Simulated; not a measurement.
# Charge state +1 of Pt_Si in Si3N4 (P6_3/m), part 2 of 2

How does the lattice of Si3N4 (P6_3/m) respond to Pt_Si at charge +1, and which states lie at the filling edge? The model is a cell of 126 host atoms with 1 Si taken out and 1 Pt put in.

Plane-wave PAW DFT, PBEsol; relaxation and single points of a defect supercell at fixed charge in a uniform background.

So far: Set-up; Geometry, PBEsol.

### Step 3. Levels and charges at this geometry

Level of this step: plane-wave PAW DFT, PBEsol; single point of a charged defect supercell on the structure relaxed with PBEsol; PAW set soft_1.

The relaxed structure is kept and the sampling changed to a 2×2×2 shifted mesh. This run also reports how far each state near the gap is spread, and the spin density at the nuclei.

The sampling is now a 2×2×2 shifted mesh.

qp1_M1.point/input.yaml

```yaml
crystal:
  checkpoint: "../qp1_M1.relax.run"
  host: checkpoint
total_charge: 1
basis:
  ecutwfc: 420
  xc_grid: 2
hamiltonian:
  xc: pbesol
  pseudopotentials: { kind: paw, paw: { folder: soft_1 }, xc_functional: pbe }
kpoints:
  mp_grid: { grid: [2, 2, 2], shift: [0.5, 0.5, 0.5] }
magnetization:
  spin_polarized: true
  initial_magnetization: 1
  spin_locking: { lock_magnetization: hard }
scf:
  occupations: { method: fermi_dirac, width: 0.01 }
  max_iter: 80
output:
  forces: true
  eigenvalues: true
  charged_corrections:
    epsilon: [4.29, 4.29, 4.37]
    static_epsilon: [8.29, 8.29, 8.25]
    defect_position: [0.352834, 0.473222, 0.583333]
  eigenstates: { localisation: true }
  populations: true
  efg: {}
checkpoint:
  read: "../qp1_M1.relax.run"
  write: "../qp1_M1.point.run"
  compress: false
  write_wavefunctions: false
  write_every: 100000
```

The run is started by

```bash
$ dft run input.yaml --threads 4 --pin off --max-ram 15073MiB --backend cpu --events-out ev --progress --plain --runs-dir out
```

Numbers of over 12 decimals in the logs are rounded to 6 here.

Log:

```text
[...]
crystal.checkpoint: the structure is that of <dir>, a `relax` run, at its step 11: its result, under pbesol at a charge of 1 e; 126 atoms read, 0 with a starting moment; crystal.structure_sha256 for this input is
Pt: output.efg is read without spin–orbit coupling, which moves field gradients at and beside such atoms by some per cent and up to a factor of two; PAW files take it under magnetization.noncollinear and magnetization.spin_orbit
[...]
Crystal: 126 atoms, lattice volume = 1318.628 Å³
Basis set: ecut = 420 eV, 25805 PW (Γ), exchange–correlation on 180×180×120 points (8 copies of the dense FFT grid, shifted against one another)
Bands: 421, of which v1, the nominal top of the filled ones, is band 295 counted from 1 (294 counted from 0)
Symmetry: 1 space group operations
[...]
k-points: 4 of 8 (time reversal used)
[...]
Stability of the state it starts from, as read at its close in the collinear treatment: not read negative (Ritz values of 1 − χ₀K, real part plus size of imaginary part, from 1.1 to 1.8, by its mixing steps under no symmetry); [...]
Starting moments: Σ|m| = 1 μB on 126 of 126 sites; this step starts from the density that it was given
[...]
iter 1 solved again at ethr=6.67e-8 eV; its pass at ethr=3.10e-3 eV (dr2=3.93e-4 eV) is discarded
[...]
SCF iter   8: F=-72728.659033 eV  HF=-72728.659033 eV  |F-HF|=1.46e-11  |Δ(HF+E_count)|=   5.15e-9  Δρ=1.89e-7 (↑1.74e-7 ↓1.89e-7)  dr2=2.01e-9  dr2_m=6.15e-11  M=1.000 μB ∫|m|=1.080 μB  ethr=1.00e-12  ⟨swp⟩=2.5  Hψ=5760  notcnv=0
SCF 1 converged in 8 iterations: F = -72728.659033 eV  dr2 = 2.01e-9
[...]
SCF converged after 8 iterations
[...]
Magnetization: 1.0000 μB (295.0000 up, 294.0000 down)
Absolute magnetization: 1.0810 μB (∫|ρ↑−ρ↓|, with the PAW one-centre terms)
[...]
Per-site moments (μB) at R_I (Å): [(9.030782270362986e-5, 0.714018), (0.00105288, 0.712166), (7.409146956460814e-5, 0.712118), [... 123 left out ...]
Free energy (F): -72728.659033 eV
[...]
Internal energy: -72728.659033 eV  (E = F + TS)
E sigma→0 (E₀):  -72728.659033 eV
Fermi energy:    8.586936 (↑ 8.746985, ↓ 8.451059) eV
[...]
--- Forces (eV/Å), atoms counted from 1 ---
  atom   1  Si    -0.00192207    -0.00367074    -0.00166551
  atom   2  Si     0.00041951    -0.00160020    -0.00319906
  [... 41 atoms left out ...]
  atom  44  Pt    -0.01525799     0.00503503    -0.00774142
  [... 4 atoms left out ...]
  atom  49  Si     0.00059236    -0.00110061     0.00094784
  [... 12 atoms left out ...]
  atom  62  N      0.00776476    -0.00435992    -0.00270246
  [... 4 atoms left out ...]
  atom  67  N      0.00111830     0.00296869    -0.00396986
  [... 3 atoms left out ...]
  atom  71  N     -0.00139467    -0.00710930     0.00055695
  [... 11 atoms left out ...]
  atom  83  N     -0.00197622    -0.00313032     0.00184410
  [... 2 atoms left out ...]
  atom  86  Si     0.00046177    -0.00052352     0.00469959
  [... 4 atoms left out ...]
  atom  91  Si     0.00043508    -0.00265994    -0.00065288
  [... 21 atoms left out ...]
  atom 113  N      0.00963412    -0.00764799     0.00310448
  [... 13 atoms left out ...]
  max |Σ_I F_I| component: 2.88e-5 eV/Å
--- PAW observables at the nuclei: V_zz in 10²¹ V/m², potentials from the cell's mean, atoms counted from 1 ---
  [... 2 lines on atoms farther from the defect left out ...]
  atom   2  Si V_zz =    +0.742050   η = 0.9909   by run symmetry: allowed
            electrostatic potential = -1359.906267 V   contact ρ = 12820.666037 e/Å³   contact ρ_s (e/Å³): all electrons +0.061047, valence +0.062288
  [... 82 lines on atoms farther from the defect left out ...]
  atom  44  Pt V_zz =   -25.085809   η = 0.4769   by run symmetry: allowed
[...]
atom  49  Si V_zz =    +0.739930   η = 0.9248   by run symmetry: allowed
[...]
atom  62  N  V_zz =    -2.311078   η = 0.9355   by run symmetry: allowed
[...]
atom  67  N  V_zz =    +7.154244   η = 0.9002   by run symmetry: allowed
[...]
atom  71  N  V_zz =    +6.434168   η = 0.9503   by run symmetry: allowed
[...]
atom  83  N  V_zz =    -1.775863   η = 0.9401   by run symmetry: allowed
[...]
atom  86  Si V_zz =    +0.746935   η = 0.9795   by run symmetry: allowed
[...]
atom  91  Si V_zz =    +0.736499   η = 0.9331   by run symmetry: allowed
[...]
atom 113  N  V_zz =    +6.381852   η = 0.9536   by run symmetry: allowed
[...]
F Makov-Payne    = n/a  (the rows are of the electrons' constant alone; dft place-levels tells what screens the charge)
[...]
--- Band table (eV; the first three rows and the last of 8) ---
[...]
[... further k-points left out ...]
--- Löwdin populations: 126 sites ---
  site symbol       q [e]    m [muB]
     0     Si      2.6404     0.0001
     1     Si      2.6792     0.0015
  [... 41 atoms left out ...]
    43     Pt     16.6519     0.3040
  [... 4 atoms left out ...]
    48     Si      2.6560    -0.0005
  [... 12 atoms left out ...]
    61      N      5.7522     0.1056
  [... 4 atoms left out ...]
    66      N      5.7846     0.1220
  [... 3 atoms left out ...]
    70      N      5.8039     0.1300
  [... 11 atoms left out ...]
    82      N      5.8417     0.0066
  [... 2 atoms left out ...]
    85     Si      2.6797     0.0015
  [... 4 atoms left out ...]
    90     Si      2.6559    -0.0005
  [... 21 atoms left out ...]
   112      N      5.8048     0.1309
  [... 13 atoms left out ...]
  spilling = 0.013762 (of n_electrons = 589.000000)
```

Wall time 9 min (4 threads of Arm Neoverse V1, shared host); peak memory 10 GiB.

Under PBEsol at a 2×2×2 shifted mesh the largest force component on this structure is 0.02 eV/Å.

States next to the filling edge at the first k-point, on the run's own zero (eigenstates.tsv). The participation number counts the atoms that a state is spread over, of 126; bands count from 0.

| spin | band | energy (eV) | occupation | participation | largest share on | share |
| --- | --- | --- | --- | --- | --- | --- |
| down | 288 | 7.801 | 1.00 | 30.9 | N107 | 0.11 |
| down | 289 | 7.828 | 1.00 | 57.5 | N23 | 0.05 |
| down | 290 | 7.894 | 1.00 | 37.5 | N71 | 0.07 |
| down | 291 | 7.979 | 1.00 | 31.5 | N105 | 0.07 |
| down | 292 | 8.011 | 1.00 | 66.5 | N113 | 0.03 |
| down | 293 | 8.070 | 1.00 | 46.4 | N64 | 0.05 |
| down | 294 | 8.749 | 0.00 | 7.0 | Pt44 | 0.31 |
| down | 295 | 9.187 | 0.00 | 5.5 | Pt44 | 0.34 |
| down | 296 | 9.805 | 0.00 | 5.0 | Pt44 | 0.39 |
| down | 297 | 12.800 | 0.00 | 73.0 | Si59 | 0.05 |
| down | 298 | 12.887 | 0.00 | 81.6 | Si101 | 0.03 |
| up | 289 | 7.814 | 1.00 | 58.9 | N23 | 0.04 |
| up | 290 | 7.857 | 1.00 | 38.5 | N24 | 0.06 |
| up | 291 | 7.969 | 1.00 | 32.7 | N105 | 0.07 |
| up | 292 | 7.992 | 1.00 | 60.3 | N23 | 0.04 |
| up | 293 | 8.057 | 1.00 | 46.1 | N63 | 0.06 |
| up | 294 | 8.431 | 1.00 | 8.6 | Pt44 | 0.27 |
| up | 295 | 9.066 | 0.00 | 5.5 | Pt44 | 0.34 |
| up | 296 | 9.697 | 0.00 | 5.0 | Pt44 | 0.38 |
| up | 297 | 12.796 | 0.00 | 72.2 | Si59 | 0.05 |
| up | 298 | 12.883 | 0.00 | 81.5 | Si14 | 0.03 |
| up | 299 | 12.969 | 0.00 | 94.1 | Si55 | 0.02 |

Under PBEsol at the first k-point of a 2×2×2 shifted mesh, the highest filled state is spin up, spread over 9 of 126 atoms, and the lowest empty one, 0.32 eV above it, is spin down, spread over 7 of 126 atoms.

Löwdin populations of the atoms near the centre, and their excess over far atoms of the same element, which can also hold differences between inequivalent host sites (the log counts sites from 0):

| atom | distance from the centre (Å) | electrons | excess |
| --- | --- | --- | --- |
| Pt44 | 0.34 | 16.652 | - |
| N67 | 1.71 | 5.785 | -0.116 |
| N71 | 1.93 | 5.804 | -0.097 |
| N113 | 1.94 | 5.805 | -0.096 |
| N62 | 2.06 | 5.752 | -0.148 |
| N83 | 2.82 | 5.842 | -0.059 |
| Si2 | 2.93 | 2.679 | 0.041 |
| Si86 | 2.93 | 2.680 | 0.041 |

The largest moments in the atoms' spheres: Pt44 0.22, N113 0.08, N71 0.08, N67 0.08, N62 0.06, N76 0.02 μB.

Contact couplings A = (2/3) μ0 ge μB gN μN ρs / (2S h), for each element's most abundant magnetic isotope:

| atom | isotope | distance from the centre (Å) | contact spin density (e/Å³) | A (MHz) |
| --- | --- | --- | --- | --- |
| Pt44 | 195Pt | 0.34 | -2.49 | -359.4 |
| Si47 | 29Si | 3.18 | 0.0819 | -10.8 |
| Si89 | 29Si | 3.18 | 0.0806 | -10.6 |
| Si86 | 29Si | 2.93 | 0.0611 | -8.1 |
| Si2 | 29Si | 2.93 | 0.0610 | -8.0 |
| N62 | 14N | 2.06 | 0.142 | 6.8 |
| Si52 | 29Si | 3.21 | 0.0433 | -5.7 |
| Si91 | 29Si | 3.04 | -0.0345 | 4.5 |
| Si49 | 29Si | 3.04 | -0.0344 | 4.5 |
| N76 | 14N | 4.55 | 0.0717 | 3.4 |

### Step 4. Summary of results

| Property | Result |
| --- | --- |
| charge | +1 |
| total moment | 1.00 μB, locked in the input |
| energy gained in the first finished relaxation of this state as set up | 7.88 eV, from the randomly displaced start |
| largest displacement from the ideal sites | 0.35 Å |
| neighbours of Pt44 | N 1.85, N 1.98, N 1.98, N 2.01, N 2.49, Si 2.82 Å |
| correction by place-levels, image charge and alignment (PBEsol) | 0.37 eV |
| move of Pt44 off its site | 0.35 Å |
| highest filled state at the first k-point | spin up, spread over 9 of 126 atoms |
| lowest empty state at the first k-point | 0.32 eV above it, spin down, spread over 7 of 126 atoms |
| largest moment in an atom's sphere | 0.22 μB on Pt44 |
| largest contact hyperfine coupling | -359 MHz (195Pt, Pt44) |

What this shows: At charge +1 the cell relaxes by 7.88 eV from its start (a figure that depends in part on that start) in its first finished relaxation; after the last one (PBEsol) atoms stand up to 0.35 Å from the ideal sites; at the first k-point the highest filled state is spread over 9 of 126 atoms and the lowest empty one lies 0.32 eV above it. place-levels (PBEsol) holds charge +1 at 1 μB (lowest) and 3 μB (0.79 eV over the lowest), and puts (+1/0) at 0.31 eV above the valence top, with a gap of 4.19 eV. The energy fell by 7.876 eV from the randomly displaced start; against the sites as typed, Pt44 ends farthest off, by 0.35 Å, once the mean shift is taken out. Against a neutral run at the same places, place-levels reads the difference in charge as narrow (1.40 Å where it is widest against the cell, wide from 1.51 Å); the carrier so read can be that of either run. Keep in mind: the images are only 8.7 Å apart; PBEsol makes the gap too small and tends to spread out bound carriers; spin–orbit coupling, which can matter with heavy atoms, is left out.

[Logs are printed without paths, hosts, clocks, repeated set-up lines and the standing remarks that a program may print on its own settings, such as how far it seeks lower states.]

[Hosts, paths, dates, database ids (printed as entryN), source tags and the programs' standing remarks are cut or masked in the printed files.]

[A defect's name tells the site on which it was built; relaxed atoms can leave that site.]

[For some hosts the program warned that the k-mesh of the response run may be too coarse for force constants and the static dielectric constant; such warnings are not shown here.]
